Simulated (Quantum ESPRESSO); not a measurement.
# CrSe2: parallel and opposed starts

Aim: find out which collinear order of CrSe2 costs least.

Main program and level: Quantum ESPRESSO 7.5; PBE with U = 3.5 eV on Cr d (ortho-atomic projectors); plane waves with GBRV 1.5 PBE potentials, no spin-orbit coupling.

Most raw output is cut from this account.

### 1. Starting point

Symmetry: P-3m1, No. 164, trigonal system. Conventional cell: a = 3.528 Å, b = 3.528 Å, c = 5.773 Å, α = 90.00°, β = 90.00°, γ = 120.00°. Nearest to Cr lie 6 Se at 2.49 Å. Se has 3 Cr at 2.49 Å nearest. Farther neighbours and most contacts between anions are not listed.

Structure file:

```cif
data_structure
_symmetry_space_group_name_H-M 'P 1'
_symmetry_Int_Tables_number 1
_cell_length_a 3.5281
_cell_length_b 3.5281
_cell_length_c 5.7730
_cell_angle_alpha 90.000
_cell_angle_beta 90.000
_cell_angle_gamma 120.000
_cell_volume 62.23
loop_
_atom_site_label
_atom_site_type_symbol
_atom_site_fract_x
_atom_site_fract_y
_atom_site_fract_z
_atom_site_occupancy
Cr1 Cr 0.00000 0.00000 0.00000 1
Se2 Se 0.66667 0.33333 0.75285 1
Se3 Se 0.33333 0.66667 0.24715 1
```

The cell comes from Materials Project 2023-11-01, a database of computed structures, and need not be the stable phase.

### 2. Start 1: ferro +

The signs are those of the starting moments on the seeded atoms, the atoms that are given a moment.

pw.in

```
&CONTROL
  calculation = 'scf'
  prefix = 'pwscf'
  outdir = './tmp'
  pseudo_dir = './pseudo'
  disk_io = 'nowf'
  tprnfor = .true.
  tstress = .true.
/
&SYSTEM
  ibrav = 0
  nat = 3
  ntyp = 2
  ecutwfc = 40
  ecutrho = 280
  nbnd = 19
  occupations = 'smearing'
  smearing = 'fd'
  degauss = 0.00734986
  nspin = 2
  starting_magnetization(1) = 0.2143
  starting_magnetization(2) = 0
/
&ELECTRONS
  conv_thr = 3d-07
  electron_maxstep = 150
  mixing_beta = 0.5
  mixing_ndim = 12
/
ATOMIC_SPECIES
Cr     51.9961 cr_pbe_v1.5.uspp.F.UPF
Se     78.9710 se_pbe_v1.uspp.F.UPF
CELL_PARAMETERS bohr
   6.6670781185    0.0000000000    0.0000000000
  -3.3335390592    5.7738590195    0.0000000000
   0.0000000000    0.0000000000   10.9094396808
ATOMIC_POSITIONS crystal
Cr      0.0000000000    0.0000000000    0.0000000000
Se      0.6666666700    0.3333333300    0.7528510100
Se      0.3333333300    0.6666666700    0.2471489900
K_POINTS automatic
8 8 4 0 0 0
HUBBARD {ortho-atomic}
U Cr-3d 3.5000
```

Launch:

```
$ OMP_NUM_THREADS=1 mpirun -n 2 pw.x -nk 2 -in pw.in > pw.out
```

Wall time 30 s (2 MPI ranks of Arm Neoverse V2, shared host); peak memory 0.27 GiB; 60 s of CPU time.

Spin moment in the atom's sphere by atom:

```
atom  spin moment in the atom's sphere (μB)
 Cr1                                   2.99
 Se2                                  -0.25
 Se3                                  -0.25
```

Read from the output:

```yaml
smearing_term_ts: 0.04278 eV
pressure: 5.417 GPa
magnetization: 2.573 μB
absolute_magnetization: 4.031 μB
final_state: ferromagnetic
```

### 3. Run 2, typed as antiferro q=(0,1/2,1/2) +−

The cell is doubled to 6 atoms to hold this order. The wavevector q is in fractions of the reciprocal vectors of the crystal's primitive cell, as the cells of these inputs are built from it; moments change sign between cells as cos(2π q·R).

pw.in

```
&CONTROL
  calculation = 'scf'
  prefix = 'pwscf'
  outdir = './tmp'
  pseudo_dir = './pseudo'
  disk_io = 'nowf'
  tprnfor = .true.
  tstress = .true.
/
&SYSTEM
  ibrav = 0
  nat = 6
  ntyp = 3
  ecutwfc = 40
  ecutrho = 280
  nbnd = 33
  occupations = 'smearing'
  smearing = 'fd'
  degauss = 0.00734986
  nspin = 2
  starting_magnetization(1) = 0.2143
  starting_magnetization(2) = -0.2143
  starting_magnetization(3) = 0
/
&ELECTRONS
  conv_thr = 6d-07
  electron_maxstep = 150
  mixing_beta = 0.5
  mixing_ndim = 12
/
ATOMIC_SPECIES
Cr1    51.9961 cr_pbe_v1.5.uspp.F.UPF
Cr2    51.9961 cr_pbe_v1.5.uspp.F.UPF
Se     78.9710 se_pbe_v1.uspp.F.UPF
CELL_PARAMETERS bohr
   6.6670781185    0.0000000000    0.0000000000
  -6.6670781185   11.5477180391    0.0000000000
  -3.3335390592    5.7738590195   10.9094396808
ATOMIC_POSITIONS crystal
Cr1     0.0000000000    0.0000000000    0.0000000000
Cr2     0.0000000000    0.5000000000    0.0000000000
Se      0.6666666700    0.7902411600    0.7528510100
Se      0.6666666700    0.2902411600    0.7528510100
Se      0.3333333300    0.2097588400    0.2471489900
Se      0.3333333300    0.7097588400    0.2471489900
K_POINTS automatic
8 4 4 0 0 0
HUBBARD {ortho-atomic}
U Cr1-3d 3.5000
U Cr2-3d 3.5000
```

It took 4.7 min on 2 MPI ranks; peak memory 0.67 GiB.

Spin moment in the atom's sphere by atom:

```
atom  spin moment in the atom's sphere (μB)
 Cr1                                   2.93
 Cr2                                  -2.93
 Se3                                   0.04
 Se4                                  -0.04
 Se5                                   0.04
 Se6                                  -0.04
```

This step gave:

```yaml
smearing_term_ts: 0.1036 eV
pressure: 5.135 GPa
magnetization: 0 μB
absolute_magnetization: 7.146 μB
final_state: antiferromagnetic
```

### 4. Run 3 (antiferro q=(0,0,1/2) +−)

The cell is doubled to 6 atoms to hold this order.

Changes to pw.in since step 3:

```diff
@@ -36,13 +36,13 @@
    6.6670781185    0.0000000000    0.0000000000
-  -6.6670781185   11.5477180391    0.0000000000
-  -3.3335390592    5.7738590195   10.9094396808
+  -3.3335390592    5.7738590195    0.0000000000
+   0.0000000000    0.0000000000   21.8188793616
 ATOMIC_POSITIONS crystal
 Cr1     0.0000000000    0.0000000000    0.0000000000
-Cr2     0.0000000000    0.5000000000    0.0000000000
-Se      0.6666666700    0.7902411600    0.7528510100
-Se      0.6666666700    0.2902411600    0.7528510100
-Se      0.3333333300    0.2097588400    0.2471489900
-Se      0.3333333300    0.7097588400    0.2471489900
+Cr2     0.0000000000    0.0000000000    0.5000000000
+Se      0.6666666700    0.3333333300    0.3764255050
+Se      0.6666666700    0.3333333300    0.8764255050
+Se      0.3333333300    0.6666666700    0.1235744950
+Se      0.3333333300    0.6666666700    0.6235744950
 K_POINTS automatic
-8 4 4 0 0 0
+8 8 2 0 0 0
 HUBBARD {ortho-atomic}
```

Wall time 90 s (2 MPI ranks); peak memory 0.51 GiB.

Spin moment in the atom's sphere by atom:

```
atom  spin moment in the atom's sphere (μB)
 Cr1                                   3.02
 Cr2                                  -3.02
 Se3                                   0.24
 Se4                                  -0.24
 Se5                                  -0.24
 Se6                                   0.24
```

This step gave:

```
smearing term TS       : 0.08026 eV
pressure               : 5.579 GPa
magnetization          : 0 μB
absolute magnetization : 8.12 μB
final state            : antiferromagnetic
```

### 5. Run 4 (antiferro q=(0,1/2,0) +−)

The cell is doubled to 6 atoms to hold this order.

Changes to pw.in since step 4:

```diff
@@ -36,13 +36,13 @@
    6.6670781185    0.0000000000    0.0000000000
-  -3.3335390592    5.7738590195    0.0000000000
-   0.0000000000    0.0000000000   21.8188793616
+  -6.6670781185   11.5477180391    0.0000000000
+   0.0000000000    0.0000000000   10.9094396808
 ATOMIC_POSITIONS crystal
 Cr1     0.0000000000    0.0000000000    0.0000000000
-Cr2     0.0000000000    0.0000000000    0.5000000000
-Se      0.6666666700    0.3333333300    0.3764255050
-Se      0.6666666700    0.3333333300    0.8764255050
-Se      0.3333333300    0.6666666700    0.1235744950
-Se      0.3333333300    0.6666666700    0.6235744950
+Cr2     0.0000000000    0.5000000000    0.0000000000
+Se      0.6666666700    0.1666666650    0.7528510100
+Se      0.6666666700    0.6666666650    0.7528510100
+Se      0.3333333300    0.3333333350    0.2471489900
+Se      0.3333333300    0.8333333350    0.2471489900
 K_POINTS automatic
-8 8 2 0 0 0
+8 4 4 0 0 0
 HUBBARD {ortho-atomic}
```

The job ended after 2.9 min (2 MPI ranks; peak memory 0.62 GiB).

Read from the output:

| Property | Result |
| --- | --- |
| smearing term TS | 0.1057 eV |
| pressure | 5.141 GPa |
| magnetization | 0 μB |
| absolute magnetization | 7.192 μB |
| final state | antiferromagnetic |
| largest moment | 2.933 μB |

### 6. Run 5 (no spin polarisation)

pw.in

```
&CONTROL
  calculation = 'scf'
  prefix = 'pwscf'
  outdir = './tmp'
  pseudo_dir = './pseudo'
  disk_io = 'nowf'
  tprnfor = .true.
  tstress = .true.
/
&SYSTEM
  ibrav = 0
  nat = 3
  ntyp = 2
  ecutwfc = 40
  ecutrho = 280
  nbnd = 17
  occupations = 'smearing'
  smearing = 'fd'
  degauss = 0.00734986
/
&ELECTRONS
  conv_thr = 3d-07
  electron_maxstep = 150
  mixing_beta = 0.5
  mixing_ndim = 12
/
ATOMIC_SPECIES
Cr     51.9961 cr_pbe_v1.5.uspp.F.UPF
Se     78.9710 se_pbe_v1.uspp.F.UPF
CELL_PARAMETERS bohr
   6.6670781185    0.0000000000    0.0000000000
  -3.3335390592    5.7738590195    0.0000000000
   0.0000000000    0.0000000000   10.9094396808
ATOMIC_POSITIONS crystal
Cr      0.0000000000    0.0000000000    0.0000000000
Se      0.6666666700    0.3333333300    0.7528510100
Se      0.3333333300    0.6666666700    0.2471489900
K_POINTS automatic
8 8 4 0 0 0
HUBBARD {ortho-atomic}
U Cr-3d 3.5000
```

Run time: 18 s. Hardware: 2 MPI ranks; peak memory 0.16 GiB.

This step gave:

```yaml
smearing_term_ts: 0.1140 eV
pressure: -4.708 GPa
final_state: non-magnetic (no spin polarisation)
```

### 7. Ranking

An order is kept where moments of 0.15 μB or more survive with the typed signs; meshes match where a doubled cell samples the same k points as the first cell.

Orders:

```
                     start        final state  typed order kept  energy over the lowest (meV a seeded atom)  largest site moment (μB)  net moment (μB a cell of the first run)  mesh matched  CPU time (s)
                   ferro +      ferromagnetic               yes                                           0                     2.992                                    2.573           yes         60.15
antiferro q=(0,1/2,1/2) +-  antiferromagnetic               yes                                       87.44                     2.927                                        0            no         561.1
  antiferro q=(0,0,1/2) +-  antiferromagnetic               yes                                      0.5945                     3.023                                        0           yes         179.9
  antiferro q=(0,1/2,0) +-  antiferromagnetic               yes                                       82.95                     2.933                                        0           yes           342
      no spin polarisation       non-magnetic                 -                                        2700                         0                                        0           yes         36.56
```

### 8. Occupations of the corrected shells in the lowest state

Occupations of the Hubbard shells:

```
block  type  shell  spin  electrons             occupation numbers
    1    Cr     3d    up       3.93  0.538 0.538 0.950 0.950 0.954
    1    Cr     3d  down       0.58  0.043 0.045 0.045 0.223 0.223
```

### 9. Summary of results

```
lowest state found                       : ferromagnetic (from ferro +)
largest site moment                      : 2.99 μB
next state with moments                  : antiferromagnetic, 0.595 meV a seeded atom higher
state without moments (under the same U) : 2700 meV a seeded atom higher
```

In words: The two lowest states lie so close that the mesh, the smearing, the functional or spin–orbit coupling could swap them. Under a U the spinless run pays the Hubbard penalty of a partly filled shell, so its energy overstates what forming the moments gains. The k meshes of the cells are not all equivalent, which blurs small differences. This is the lowest of 5 collinear or spinless starts, no proof of the ground state. Energies are free energies at an electronic temperature of 1160 K, which lowers moments and differences where the moments are itinerant. In another run degenerate orbitals of a corrected shell are partly filled, so under the U its energy may be too high.

[Logs and program files are shortened in this print: banners, set-up blocks, solver, clock and traceback lines can be left out without a mark of their own.]

[Logs are printed without paths, hosts, clocks, repeated set-up lines and the standing remarks that a program may print on its own settings, such as how far it seeks lower states.]

[Hosts, paths, dates, database ids (printed as entryN), source tags and the programs' standing remarks are cut or masked in the printed files.]

[Where a cell is said to come from a database of computed structures, the database is the Materials Project.]
